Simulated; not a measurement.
**Hf_Si (−1) in a 72-atom cell of SiO2 (P3_121)**

Wanted: the geometry of Hf_Si at charge −1 in SiO2 (P3_121), and the states that it brings. We take a cell of 72 host atoms with 1 Si taken out and 1 Hf put in.

Method: plane-wave PAW DFT, r2SCAN; relaxation and single points of a defect supercell at fixed charge in a uniform background.

## (1) Set-up

The cell holds 72 atoms: 23 Si, 48 O and 1 Hf. Cell: a = 9.842 Å, b = 9.842 Å, c = 10.833 Å, α = 90.0°, β = 90.0°, γ = 120.0°. It derives from SiO2 (space group P3_121). Nearest the centre at fractional (0.266, 0.266, 0.500): Hf10 at 0.00 Å, O9 at 1.61 Å, O14 at 1.61 Å, O16 at 1.62 Å, O4 at 1.62 Å, Si30 at 3.06 Å, Si38 at 3.06 Å, Si12 at 3.06 Å. The cell carries charge −1.

Structure file:

```xyz
72
Lattice="9.8422 0.0000 0.0000 -4.9211 8.5236 0.0000 0.0000 0.0000 10.8331" Properties=species:S:1:pos:R:3 pbc="T T T"
Si    1.3066    2.2631    0.0000
Si   -1.1539    1.9987    3.6110
Si    2.3079    0.0000    1.8055
O     0.3072    1.7610    4.2497
O     0.7818    3.6474    0.6387
O    -1.0891    3.1152    2.4442
O     1.3715    1.1466    1.1668
O     3.2424    0.6144    2.9723
O     2.7678    2.5008    4.7778
Hf    1.3066    2.2631    5.4165
Si   -1.1539    1.9987    9.0276
Si    2.3079    0.0000    7.2220
O     0.3072    1.7610    9.6663
O     0.7818    3.6474    6.0552
O    -1.0891    3.1152    7.8608
O     1.3715    1.1466    6.5833
O     3.2424    0.6144    8.3889
O     2.7678    2.5008   10.1944
Si   -1.1539    6.5249    0.0000
Si   -3.6145    6.2605    3.6110
Si   -0.1527    4.2618    1.8055
O    -2.1533    6.0228    4.2497
O    -1.6787    7.9092    0.6387
O    -3.5496    7.3770    2.4442
O    -1.0891    5.4084    1.1668
O     0.7818    4.8762    2.9723
O     0.3072    6.7626    4.7778
Si   -1.1539    6.5249    5.4165
Si   -3.6145    6.2605    9.0276
Si   -0.1527    4.2618    7.2220
O    -2.1533    6.0228    9.6663
O    -1.6787    7.9092    6.0552
O    -3.5496    7.3770    7.8608
O    -1.0891    5.4084    6.5833
O     0.7818    4.8762    8.3889
O     0.3072    6.7626   10.1944
Si    6.2277    2.2631    0.0000
Si    3.7672    1.9987    3.6110
Si    7.2290    0.0000    1.8055
O     5.2283    1.7610    4.2497
O     5.7029    3.6474    0.6387
O     3.8320    3.1152    2.4442
O     6.2926    1.1466    1.1668
O     8.1635    0.6144    2.9723
O     7.6889    2.5008    4.7778
Si    6.2277    2.2631    5.4165
Si    3.7672    1.9987    9.0276
Si    7.2290    0.0000    7.2220
O     5.2283    1.7610    9.6663
O     5.7029    3.6474    6.0552
O     3.8320    3.1152    7.8608
O     6.2926    1.1466    6.5833
O     8.1635    0.6144    8.3889
O     7.6889    2.5008   10.1944
Si    3.7672    6.5249    0.0000
Si    1.3066    6.2605    3.6110
Si    4.7684    4.2618    1.8055
O     2.7678    6.0228    4.2497
O     3.2424    7.9092    0.6387
O     1.3715    7.3770    2.4442
O     3.8320    5.4084    1.1668
O     5.7029    4.8762    2.9723
O     5.2283    6.7626    4.7778
Si    3.7672    6.5249    5.4165
Si    1.3066    6.2605    9.0276
Si    4.7684    4.2618    7.2220
O     2.7678    6.0228    9.6663
O     3.2424    7.9092    6.0552
O     1.3715    7.3770    7.8608
O     3.8320    5.4084    6.5833
O     5.7029    4.8762    8.3889
O     5.2283    6.7626   10.1944
```

Screening for the image-charge correction: ε∞ = (2.49, 2.49, 2.52), ε0 = (4.64, 4.64, 4.86), computed on the host (DFPT, PBEsol, on the r2SCAN cell), and a cell off the functional's own equilibrium shifts the ionic part.

The cell's shortest repeat is 9.8 Å.

The total moment is held at 1 μB.

## (2) Relaxation, r2SCAN

Each atom starts 0.05 Å or so off its site in a random direction: a symmetric start keeps its symmetry, and would miss off-centre moves and Jahn–Teller distortions. Forces are taken at one point at (¼, ¼, ¼). The cell holds 1 electron more than the neutral one, with a uniform background that keeps it neutral on the whole. The electron count is odd, so at least one spin is unpaired; this run locks the moment at 1 μB.

qm1_M1.relax/input.yaml reads:

```yaml
crystal:
  lattice:
    - [4.92110207, 0.0, 0.0]
    - [-2.46055103, 4.2617994, 0.0]
    - [0.0, 0.0, 5.41653476]
  atoms:
    - { symbol: Si, position: [0.53102872, 0.53102872, 0.0] }
    - { symbol: Si, position: [0.0, 0.46897128, 0.66666667] }
    - { symbol: Si, position: [0.46897128, 0.0, 0.33333333] }
    - { symbol: O, position: [0.26903805, 0.413213, 0.78458424] }
    - { symbol: O, position: [0.586787, 0.85582505, 0.11791757] }
    - { symbol: O, position: [0.14417495, 0.73096195, 0.4512509] }
    - { symbol: O, position: [0.413213, 0.26903805, 0.21541576] }
    - { symbol: O, position: [0.73096195, 0.14417495, 0.5487491] }
    - { symbol: O, position: [0.85582505, 0.586787, 0.88208243] }
  supercell: [2, 2, 2]
  defects: [{ substitution: { at: 9, symbol: Hf } }]
total_charge: -1
basis:
  ecutwfc: 500
  xc_grid: 2
hamiltonian:
  xc: r2scan
  pseudopotentials: { kind: paw, paw: { folder: soft_1 } }
kpoints:
  mp_grid: { grid: [1, 1, 1], shift: [0.25, 0.25, 0.25] }
magnetization:
  spin_polarized: true
  initial_magnetization: 1
  spin_locking: { lock_magnetization: hard }
scf:
  occupations: { method: fixed }
  max_iter: 80
output:
  forces: true
  charged_corrections: { epsilon: [2.49, 2.49, 2.52], static_epsilon: [4.64, 4.64, 4.86] }
relax:
  f_tol: 0.02
  max_steps: 80
  random_displacement: { amplitude: 0.05, seed: 6089 }
checkpoint:
  write: "../qm1_M1.relax.run"
  compress: false
  write_wavefunctions: true
  write_every: 100000
```

The run is started by

```sh
$ dft run input.yaml --threads 4 --pin off --max-ram 15073MiB --backend cpu --events-out ev --progress --plain --runs-dir out
```

Numbers of over 12 decimals in the logs are rounded to 6 here.

The log of the run:

```text
[... repeated set-up lines and file paths are left out, and long positions are rounded to six places ...]
Warning: This run holds its total moment fixed (magnetization.spin_locking.lock_magnetization: hard) and mixes its density by anderson or broyden (scf.mixing.algorithm, typed or taken by auto). [...]
Engine: dft, aarch64-unknown-linux-gnu
Pseudopotentials: kind: paw
Pseudopotential: Si, paw, valence charge 4, recommended cutoff 500 eV (meta_gga), soft_1/Si.paw
Pseudopotential: O, paw, valence charge 6, recommended cutoff 500 eV (meta_gga), soft_1/O.paw
Pseudopotential: Hf, paw, valence charge 26, recommended cutoff 500 eV (meta_gga), soft_1/Hf.paw
Functional definition: r2SCAN
  parameter k0 = 0.174
  parameter k1 = 0.065
  parameter a1 = 4.9479
  exchange = r2scan_x(k0 = k0, k1 = k1, a1 = a1)
  correlation = r2scan_c
Crystal: 72 atoms, lattice volume = 908.797 Å³
Basis set: ecut = 500 eV, 23025 PW (Γ), exchange–correlation on 144×144×160 points (8 copies of the dense FFT grid, shifted against one another)
Bands: 276, of which v1, the nominal top of the filled ones, is band 204 counted from 1 (203 counted from 0)
Symmetry: 1 space group operations
k-points: 1
Non-local potential: Si, projectors of the file, l = 0: 2, l = 1: 2, l = 2: 1
Non-local potential: O, projectors of the file, l = 0: 2, l = 1: 2, l = 2: 1
Non-local potential: Hf, projectors of the file, l = 0: 3, l = 1: 2, l = 2: 2, l = 3: 3
PAW form: soft (Blöchl's): semilocal exchange-correlation on the pseudo side does not see the compensation charge
PAW frozen core: Si, regenerated for the run's functional (the file was generated under x = pbe(κ = 0.804, μ = 0.219515), c = pbe(β = 0.066725))
PAW frozen core: O, regenerated for the run's functional (the file was generated under x = pbe(κ = 0.804, μ = 0.219515), c = pbe(β = 0.066725))
PAW frozen core: Hf, regenerated for the run's functional (the file was generated under x = pbe(κ = 0.804, μ = 0.219515), c = pbe(β = 0.066725))
PAW one-centre angular grid: Si, 302 points (default); XC on 160 Gauss nodes
PAW one-centre angular grid: O, 302 points (default); XC on 160 Gauss nodes
PAW one-centre angular grid: Hf, 974 points (default); XC on 224 Gauss nodes
Initial density: superposition of atomic densities (chi_scale 0.1, normalization cell, long waves kept (reshape's long-wave potential 0.86 eV rms))
Starting moments: Σ|m| = 1 μB on 72 of 72 sites
Initial wavefunctions: pseudopotential atomic-orbital guess
Functional: x = r2scan, c = r2scan; τ floored in thin density (d = 2e-4 eV/Å³)
SCF iter   1: F=—  HF=-57853.344912 eV  |F-HF|=—  |Δ(HF+E_count)|=         —  Δρ=6.92e-2 (↑6.92e-2 ↓6.64e-2)  dr2=2.24e2  dr2_τ=5.25e0  dr2_m=2.96e-1  M=1.000 μB ∫|m|=1.049 μB  β_m=1.20  ethr=3.10e-3  ⟨swp⟩=5.0  Hψ=2190  notcnv=0  defer=138
preconditioner: auto → Resta (q_TF=auto, 2.386 Å⁻¹)  ε∞=2.7  [insulator: Δε(μ)=0.087 eV  Ē_g=18.330 eV  n_scr=212 (ndim 8)  ℏωp=23.9 eV  f_vac=0.006  ε∞_Penn≈2.7]
spin=Collinear: Resta preconditioning applied to the charge; magnetization (m = ρ↑ − ρ↓) channel mixes plain (no charge-response kernel on spin).
SCF iter   2: F=—  HF=-57806.211973 eV  |F-HF|=—  |Δ(HF+E_count)|=    4.71e1  Δρ=3.65e-2 (↑3.54e-2 ↓3.65e-2)  dr2=7.03e1  dr2_τ=4.86e-1  dr2_m=2.30e-2  M=1.000 μB ∫|m|=1.097 μB  β_m=1.20  ethr=3.10e-3  ⟨swp⟩=4.0  Hψ=1321  notcnv=0  defer=138  κ⁻¹=1.0e0(r=1)
SCF iter   3: F=—  HF=-57794.005723 eV  |F-HF|=—  |Δ(HF+E_count)|=    1.22e1  Δρ=1.75e-2 (↑1.75e-2 ↓1.66e-2)  dr2=4.32e0  dr2_τ=1.63e-1  dr2_m=2.59e-1  M=1.000 μB ∫|m|=1.145 μB  β_m=1.20  ethr=3.10e-3  ⟨swp⟩=3.0  Hψ=993  notcnv=0  defer=139  κ⁻¹=7.9e-2(r=2)
SCF iter   4: F=—  HF=-57794.748832 eV  |F-HF|=—  |Δ(HF+E_count)|=   7.43e-1  Δρ=1.13e-2 (↑1.11e-2 ↓1.13e-2)  dr2=2.06e0  dr2_τ=4.58e-2  dr2_m=1.83e-2  M=1.000 μB ∫|m|=1.069 μB  β_m=1.20  ethr=1.06e-3  ⟨swp⟩=2.0  Hψ=980  notcnv=0  defer=140  κ⁻¹=8.3e-3(r=3)
SCF iter   5: F=—  HF=-57795.090796 eV  |F-HF|=—  |Δ(HF+E_count)|=   3.42e-1  Δρ=5.27e-3 (↑5.27e-3 ↓5.02e-3)  dr2=4.65e-1  dr2_τ=1.03e-2  dr2_m=7.18e-3  M=1.000 μB ∫|m|=1.042 μB  β_m=1.20  ethr=5.06e-4  ⟨swp⟩=3.0  Hψ=908  notcnv=0  defer=140  κ⁻¹=3.6e-3(r=4)
SCF iter   6: F=—  HF=-57795.259773 eV  |F-HF|=—  |Δ(HF+E_count)|=   1.69e-1  Δρ=1.51e-3 (↑1.43e-3 ↓1.51e-3)  dr2=6.51e-2  dr2_τ=9.32e-4  dr2_m=2.16e-4  M=1.000 μB ∫|m|=1.034 μB  β_m=1.20  ethr=1.14e-4  ⟨swp⟩=3.0  Hψ=909  notcnv=0  defer=141  κ⁻¹=2.8e-4(r=5)
SCF iter   7: F=—  HF=-57795.256544 eV  |F-HF|=—  |Δ(HF+E_count)|=   3.23e-3  Δρ=1.00e-3 (↑1.00e-3 ↓9.35e-4)  dr2=2.45e-2  dr2_τ=2.71e-4  dr2_m=9.45e-5  M=1.000 μB ∫|m|=1.033 μB  β_m=1.20  ethr=1.60e-5  ⟨swp⟩=3.0  Hψ=684  notcnv=0  defer=141  κ⁻¹=9.0e-5(r=6)
SCF iter   8: F=—  HF=-57795.256537 eV  |F-HF|=—  |Δ(HF+E_count)|=   7.10e-6  Δρ=2.77e-4 (↑2.72e-4 ↓2.77e-4)  dr2=2.34e-3  dr2_τ=4.50e-5  dr2_m=2.38e-5  M=1.000 μB ∫|m|=1.032 μB  β_m=1.20  ethr=6.02e-6  ⟨swp⟩=3.0  Hψ=831  notcnv=0  defer=141  κ⁻¹=7.9e-6(r=7)
SCF iter   9: F=—  HF=-57795.257834 eV  |F-HF|=—  |Δ(HF+E_count)|=   1.30e-3  Δρ=1.86e-4 (↑1.86e-4 ↓1.80e-4)  dr2=8.33e-4  dr2_τ=1.89e-5  dr2_m=2.86e-6  M=1.000 μB ∫|m|=1.033 μB  β_m=1.20  ethr=5.75e-7  ⟨swp⟩=2.0  Hψ=971  notcnv=0  defer=141  κ⁻¹=2.7e-6(r=8)
SCF iter  10: F=—  HF=-57795.258559 eV  |F-HF|=—  |Δ(HF+E_count)|=   7.26e-4  Δρ=7.77e-5 (↑7.77e-5 ↓7.21e-5)  dr2=1.30e-4  dr2_τ=2.26e-6  dr2_m=1.54e-6  M=1.000 μB ∫|m|=1.032 μB  β_m=1.20  ethr=2.05e-7  ⟨swp⟩=2.0  Hψ=825  notcnv=0  defer=141  κ⁻¹=8.5e-7(r=8)
SCF iter  11: F=—  HF=-57795.258663 eV  |F-HF|=—  |Δ(HF+E_count)|=   1.04e-4  Δρ=4.95e-5 (↑4.95e-5 ↓4.78e-5)  dr2=4.78e-5  dr2_τ=9.96e-7  dr2_m=3.57e-7  M=1.000 μB ∫|m|=1.032 μB  β_m=1.20  ethr=3.18e-8  ⟨swp⟩=2.0  Hψ=739  notcnv=0  defer=141  κ⁻¹=9.3e-6(r=8)
SCF iter  12: F=—  HF=-57795.258682 eV  |F-HF|=—  |Δ(HF+E_count)|=   1.88e-5  Δρ=1.54e-5 (↑1.54e-5 ↓1.43e-5)  dr2=5.58e-6  dr2_τ=7.61e-8  dr2_m=1.13e-7  M=1.000 μB ∫|m|=1.032 μB  β_m=1.20  ethr=2.46e-9  ⟨swp⟩=3.0  Hψ=1790  notcnv=0  κ⁻¹=3.1e-6(r=8)
SCF iter  13: F=-57795.258682 eV  HF=-57795.258683 eV  |F-HF|=5.49e-7  |Δ(HF+E_count)|=   1.05e-6  Δρ=6.31e-6 (↑5.73e-6 ↓6.31e-6)  dr2=8.27e-7  dr2_τ=1.61e-8  dr2_m=2.90e-8  M=1.000 μB ∫|m|=1.032 μB  ethr=1.37e-9  ⟨swp⟩=3.5  Hψ=1324  notcnv=0
SCF 1 converged in 13 iterations: F = -57795.258682 eV  dr2 = 8.27e-7
  greatest PAW one-centre occupation: 0.998 electrons in one spin orbital (limit 2), on the Hf atom at site 9 (counted from 0), in its partial waves of l = 3
[...]
SCF iter   4: F=—  HF=-57809.038617 eV  |F-HF|=—  |Δ(HF+E_count)|=   1.11e-4  Δρ=1.97e-4 (↑1.97e-4 ↓1.96e-4)  dr2=7.85e-4  dr2_τ=1.15e-5  dr2_m=1.40e-6  M=1.000 μB ∫|m|=1.047 μB  β_m=1.20  ethr=1.06e-6  ⟨swp⟩=2.5  Hψ=830  notcnv=0  defer=141  κ⁻¹=1.6e-3(r=3)
SCF iter   5: F=—  HF=-57809.038709 eV  |F-HF|=—  |Δ(HF+E_count)|=   9.22e-5  Δρ=8.25e-5 (↑8.07e-5 ↓8.25e-5)  dr2=1.33e-4  dr2_τ=3.16e-6  dr2_m=2.13e-6  M=1.000 μB ∫|m|=1.047 μB  β_m=1.20  ethr=1.93e-7  ⟨swp⟩=2.0  Hψ=827  notcnv=0  defer=138  κ⁻¹=5.8e-4(r=4)
SCF iter   6: F=—  HF=-57809.038780 eV  |F-HF|=—  |Δ(HF+E_count)|=   7.06e-5  Δρ=3.24e-5 (↑3.24e-5 ↓3.17e-5)  dr2=2.24e-5  dr2_τ=3.93e-7  dr2_m=1.64e-7  M=1.000 μB ∫|m|=1.047 μB  β_m=1.20  ethr=3.26e-8  ⟨swp⟩=2.5  Hψ=826  notcnv=0  defer=133  κ⁻¹=1.0e-4(r=5)
SCF iter   7: F=—  HF=-57809.039550 eV  |F-HF|=—  |Δ(HF+E_count)|=   7.70e-4  Δρ=1.86e-5 (↑1.86e-5 ↓1.85e-5)  dr2=8.11e-6  dr2_τ=1.33e-7  dr2_m=2.22e-8  M=1.000 μB ∫|m|=1.047 μB  β_m=1.20  ethr=5.50e-9  ⟨swp⟩=2.0  Hψ=820  notcnv=0  defer=133  κ⁻¹=3.0e-5(r=6)
SCF iter   8: F=—  HF=-57809.039554 eV  |F-HF|=—  |Δ(HF+E_count)|=   4.13e-6  Δρ=7.79e-6 (↑7.79e-6 ↓7.74e-6)  dr2=1.32e-6  dr2_τ=2.46e-8  dr2_m=1.20e-8  M=1.000 μB ∫|m|=1.047 μB  β_m=1.20  ethr=1.99e-9  ⟨swp⟩=2.0  Hψ=825  notcnv=0  defer=133  κ⁻¹=4.4e-6(r=7)
SCF iter   9: F=—  HF=-57809.039555 eV  |F-HF|=—  |Δ(HF+E_count)|=   1.01e-6  Δρ=3.48e-6 (↑3.45e-6 ↓3.48e-6)  dr2=3.08e-7  dr2_τ=5.78e-9  dr2_m=3.51e-9  M=1.000 μB ∫|m|=1.047 μB  β_m=1.20  ethr=3.25e-10  ⟨swp⟩=2.0  Hψ=825  notcnv=0  defer=133  κ⁻¹=1.6e-6(r=8)
SCF iter  10: F=-57809.039556 eV  HF=-57809.039556 eV  |F-HF|=2.05e-8  |Δ(HF+E_count)|=   2.95e-7  Δρ=1.59e-6 (↑1.59e-6 ↓1.55e-6)  dr2=6.54e-8  dr2_τ=1.08e-9  dr2_m=4.02e-10  M=1.000 μB ∫|m|=1.047 μB  ethr=2.46e-11  ⟨swp⟩=4.0  Hψ=1575  notcnv=0
SCF 12 converged in 10 iterations: F = -57809.039556 eV  dr2 = 6.54e-8
relax step  12: F+E_penalty+E_count = -57809.03955577 eV  Δ(F+E_penalty+E_count) = -3.316e-3 eV  max|allowed force component| = 1.808e-2 eV/Å  Δτ_max = 0.0311 Å  (10 SCF iters, accepted)
NSCF: frozen V_eff on 1 k-points
the band table was solved once a step of the walk had ended and its energy, with any forces and stress, was formed, with the checks that follow a solve (2932 applications of the Hamiltonian). They found nothing against the state; [...]
iter 1 solved again at ethr=1.61e-11 eV; its pass at ethr=3.10e-3 eV (dr2=6.54e-8 eV) is discarded
SCF iter   1: F=—  HF=-57809.039556 eV  |F-HF|=—  |Δ(HF+E_count)|=         —  Δρ=1.59e-6 (↑1.59e-6 ↓1.55e-6)  dr2=6.54e-8  dr2_τ=1.08e-9  dr2_m=4.02e-10  M=1.000 μB ∫|m|=1.047 μB  β_m=1.20  ethr=1.61e-11  ⟨swp⟩=2.0  Hψ=1538  notcnv=0
SCF iter   2: F=-57809.039556 eV  HF=-57809.039556 eV  |F-HF|=1.77e-8  |Δ(HF+E_count)|=   9.50e-9  Δρ=1.13e-6 (↑1.13e-6 ↓1.13e-6)  dr2=3.74e-8  dr2_τ=5.38e-10  dr2_m=1.39e-11  M=1.000 μB ∫|m|=1.047 μB  ethr=1.61e-11  ⟨swp⟩=3.0  Hψ=1167  notcnv=0
SCF 13 converged in 2 iterations: F = -57809.039556 eV  dr2 = 3.74e-8
NSCF: frozen V_eff on 1 k-points
the band table was solved once a step of the walk had ended and its energy, with any forces and stress, was formed, with the checks that follow a solve (1901 applications of the Hamiltonian). They found nothing against the state; [...]
SCF converged after 2 iterations
Stability not checked: this state was not tested for a lower state beside it, because the mixer in use, unlike msr1, does not test its closes by its own steps (another_mixer; see scf.mixing.algorithm and scf.lower_state_search)
Magnetization: 1.0000 μB (204.0000 up, 203.0000 down)
Absolute magnetization: 1.0547 μB (∫|ρ↑−ρ↓|, with the PAW one-centre terms)
Spin contamination: 0.0021 ħ² per cell (⟨S²⟩ above its minimum at these occupations)
Per-site moments (μB) at R_I (Å): [(6.245153004611234e-5, 0.665405), (-0.000106576, 0.655624), (4.951194325548685e-5, 0.663908), [... 69 left out ...]
Free energy (F): -57809.039556 eV
Harris-Foulkes:  -57809.039556 eV  (|F-HF|=1.77e-8)
Internal energy: -57809.039556 eV  (E = F + TS)
E sigma→0 (E₀):  -57809.039556 eV
Fermi energy:    7.894462 (↑ 7.894462, ↓ 2.791395) eV
--- Per-component energies (eV) ---
  E_band       = -2116.687385
  E_kinetic    = 9778.151074
  E_local      = -33176.422808  (includes V_loc(G=0)·N_el)
  E_nonlocal   = 3032.979968
  E_hartree    = 13324.826386
  E_xc         = -4930.954640
  E_vxc        = -6466.394062  (∫ρ·V_xc dr)
  E_paw        = -27608.630717  (= ΣΔE_a)
  E_vpaw       = -2335.929016  (= ΣTr[D̂ρ^β])
  E_aug_tail   = 0.013571  (compensation charges beyond the density's cutoff)
  E_vtau       = 401.261034  (kinetic-family band-sum trace: ∫τ·v_τ [+ j·A + Jᵃ·Aᵃ] dr)
  E_ewald      = -18226.032808
  E_core_change = -2.969581  (= ΣΔE_core)
  E_smearing   = -0.000000  (= −TS)
  E_closure    = 0.000000  (closes the sum)
  E_deformation_potential = -12.201789  (in the stress; not in F)
  Σ components = -57809.039556   (vs F -57809.039556, Δ=0.00e0)
--- Forces (eV/Å), atoms counted from 1 ---
  atom   1  Si    -0.00226310    -0.00312207    -0.00427920
  atom   2  Si     0.00109528    -0.00158349     0.00800391
  [... 1 atom left out ...]
  atom   4  O      0.00974100     0.00075195    -0.00891873
  [... 4 atoms left out ...]
  atom   9  O     -0.01057113     0.00837067     0.00746964
  atom  10  Hf     0.00444443     0.00749686     0.00155812
  [... 1 atom left out ...]
  atom  12  Si     0.00365364    -0.00245926    -0.00851515
  [... 1 atom left out ...]
  atom  14  O      0.01334153     0.00180377    -0.00729228
  [... 1 atom left out ...]
  atom  16  O     -0.00733529     0.00666220     0.00922858
  [... 13 atoms left out ...]
  atom  30  Si    -0.01806430    -0.00182332     0.00364660
  [... 1 atom left out ...]
  atom  32  O      0.00037637    -0.00716179    -0.00770745
  [... 5 atoms left out ...]
  atom  38  Si     0.01329814    -0.01123993    -0.00592428
  [... 34 atoms left out ...]
  max |Σ_I F_I| component: 6.90e-4 eV/Å
--- Charged-cell corrections in eV (Makov–Payne, q = -1.000 e, ε = [4.640, 4.640, 4.860]) ---
  F (periodic)     = -57809.039556  (uncorrected; the corrections below are reported, never added to it)
  E_corr1          = +0.447975  (monopole, q²α_M/2ε̄L, of the cell on which ε is isotropic)
  F Makov-Payne    = -57808.591581  (F + E_corr1; no measured alignment; for a localised charge, not one spread in a band: unchecked)
  no potential alignment in this run, which stands beside a crystal: run the host's input off dft write-host-input, and read the two finished runs by dft place-levels (neither reads a slab, a wire or a sheet, whose cell leaves a vacuum)
--- Band table (eV) ---
  k-point 0 ↑: bands = ["-57.1729", "-25.5372", "-25.5099", "-25.3679", [... 268 left out ...] "15.0879", "15.1405", "15.1828", "15.2539"]
  k-point 0 ↓: bands = ["-56.9785", "-25.3614", "-25.3231", "-24.7969", [... 268 left out ...] "15.1001", "15.1544", "15.1943", "15.2691"]
--- Relaxed structure (12 steps of the walk, 12 accepted, 0 SCFs on fresh bases) ---
  F+E_penalty+E_count = -57809.03955577 eV   max|allowed force component| = 1.808e-2 eV/Å
  atoms:
    - { symbol: Si, position: [0.270579, 0.270429, -0.000190] }
    - { symbol: Si, position: [-0.001966, 0.221494, 0.327234] }
    [... 1 atom left out ...]
    - { symbol: O, position: [0.122785, 0.172085, 0.366942] }
    [... 4 atoms left out ...]
    - { symbol: O, position: [0.478703, 0.352338, 0.404165] }
    - { symbol: Hf, position: [0.282197, 0.282191, 0.499840] }
    [... 1 atom left out ...]
    - { symbol: Si, position: [0.221954, -0.002307, 0.672438] }
    [... 1 atom left out ...]
    - { symbol: O, position: [0.352791, 0.478506, 0.595939] }
    [... 1 atom left out ...]
    - { symbol: O, position: [0.172872, 0.122687, 0.632799] }
    [... 13 atoms left out ...]
    - { symbol: Si, position: [0.243356, 0.517341, 0.678106] }
    [... 1 atom left out ...]
    - { symbol: O, position: [0.284218, 0.932503, 0.559658] }
    [... 5 atoms left out ...]
    - { symbol: Si, position: [0.517419, 0.243130, 0.321591] }
    [... 34 atoms left out ...]
```

It took 10 min on 4 threads of Arm Neoverse V1, shared host; peak memory 3.8 GiB.

Step by step:

```csv
step,energy less that of the first step (eV),largest force component (eV/Å)
1,0.0000,21.8941
2,-9.6016,5.2768
3,-12.4964,1.9707
4,-13.0158,0.6647
5,-13.3834,0.9109
6,-13.5233,0.9055
7,-13.7063,0.4310
8,-13.7354,0.3877
9,-13.7713,0.1366
10,-13.7753,0.0322
11,-13.7776,0.0449
12,-13.7809,0.0181
```

The atoms that moved most (Å, from the sites as typed, ahead of the random displacement, the mean shift of all atoms taken out):

```csv
atom,dx,dy,dz,length
O14,0.334,0.433,0.402,0.679
O9,0.209,0.504,-0.398,0.675
O35,-0.359,0.158,0.340,0.519
O42,0.313,-0.229,-0.338,0.514
O4,0.053,-0.293,-0.273,0.404
O16,-0.275,-0.099,0.274,0.400
O36,-0.014,0.214,0.155,0.265
O41,0.191,0.096,-0.153,0.263
```

The largest force component ends at 0.0181 eV/Å, within the tolerance of 0.02 eV/Å. The energy fell by 13.78 eV, counted from the randomly displaced start.

Neighbours of Hf10 at the end:

```csv
atom,distance (Å)
O9,1.989
O14,1.989
O16,2.002
O4,2.002
Si2,3.163
Si12,3.167
Si30,3.181
Si38,3.182
```

(Part 1 of 2 ends here.)

[Logs are printed without paths, hosts, clocks, repeated set-up lines and the standing remarks that a program may print on its own settings, such as how far it seeks lower states.]

[Hosts, paths, dates, database ids (printed as entryN), source tags and the programs' standing remarks are cut or masked in the printed files.]

[A defect's name tells the site on which it was built; relaxed atoms can leave that site.]

[For some hosts the program warned that the k-mesh of the response run may be too coarse for force constants and the static dielectric constant; such warnings are not shown here.]
